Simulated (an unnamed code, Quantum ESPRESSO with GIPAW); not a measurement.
# From a shielding tensor to span, skew and asymmetry: 33S in SiS2

A GIPAW calculation (PBEsol, plane-wave PAW, Quantum ESPRESSO with GIPAW in a patched development version; no macroscopic shape term) gives this shielding tensor, in ppm and Cartesian axes, for one S site of SiS2 (atom 1; bound to Si2; site symmetry m):

```
    366.31     -153.06        0.00
   -143.30      358.47        0.00
      0.00        0.00      381.90
```

The cell is the Ibam form of a database entry, atoms relaxed, static and at 0 K.

**Task.** Find the isotropic shielding, the principal values, span and skew, and the reduced anisotropy and asymmetry.

1. The isotropic value is a third of the trace: (366.31 + 358.47 + 381.90) / 3 = 368.9 ppm.

2. Line positions depend to first order on the symmetric part alone, (σ + σᵀ)/2. The antisymmetric part, at most 4.9 ppm here, drops out. Less the isotropic value, the symmetric part is

```
     -2.58     -148.18        0.00
   -148.18      -10.42        0.00
      0.00        0.00       13.01
```

3. For this traceless matrix D, let p = tr(D²)/6 = 7367 and q = det(D)/2 = -142621. With φ = arccos(q / p^(3/2)) / 3 = 34.35°, the eigenvalues are 2√p cos(φ + 120°·m): 141.7, 13.0 and -154.7. So σ11 = 214.2, σ22 = 381.9 and σ33 = 510.6 ppm.

4. Span Ω = σ33 − σ11 = 296.5 ppm. Skew κ = 3(σ_iso − σ22)/Ω = -0.13.

5. In the Haeberlen order, zz is the value farthest from σ_iso (214.2), yy the nearest (381.9). The reduced anisotropy is σ_zz − σ_iso = -154.7 ppm and η = (σ_yy − σ_xx)/(σ_zz − σ_iso) = 0.83.

6. From the shielding alone, a static powder pattern of a rigid site is 296.5 ppm wide, with its peak 128.7 ppm from the most shielded edge; the quadrupolar coupling of this nucleus reshapes it and can swamp it.

Measured cost of this study's runs, whether or not they are used above (PBEsol, SiS2, 6 atoms, k-mesh 6×6×6, cutoff 55 Ry), all on 4 MPI ranks of Arm Neoverse V1, shared host:

| program | run | wall time |
| --- | --- | --- |
| Quantum ESPRESSO's pw.x | SCF | 59 s |
| Quantum ESPRESSO's gipaw.x | NMR shieldings | 14 min |

Each time is that of one step. Some steps read the files of earlier runs, which need not all be listed here.

[Banner, clock, file and message-heading lines were taken out of the pw.x and gipaw.x logs.]

[Logs are printed without paths, hosts, clocks, repeated set-up lines and the standing remarks that a program may print on its own settings, such as how far it seeks lower states.]

[Hosts, paths, dates, database ids (printed as entryN), source tags and the programs' standing remarks are cut or masked in the printed files.]

[This study's Quantum ESPRESSO runs used a patched development version (8.0dev).]
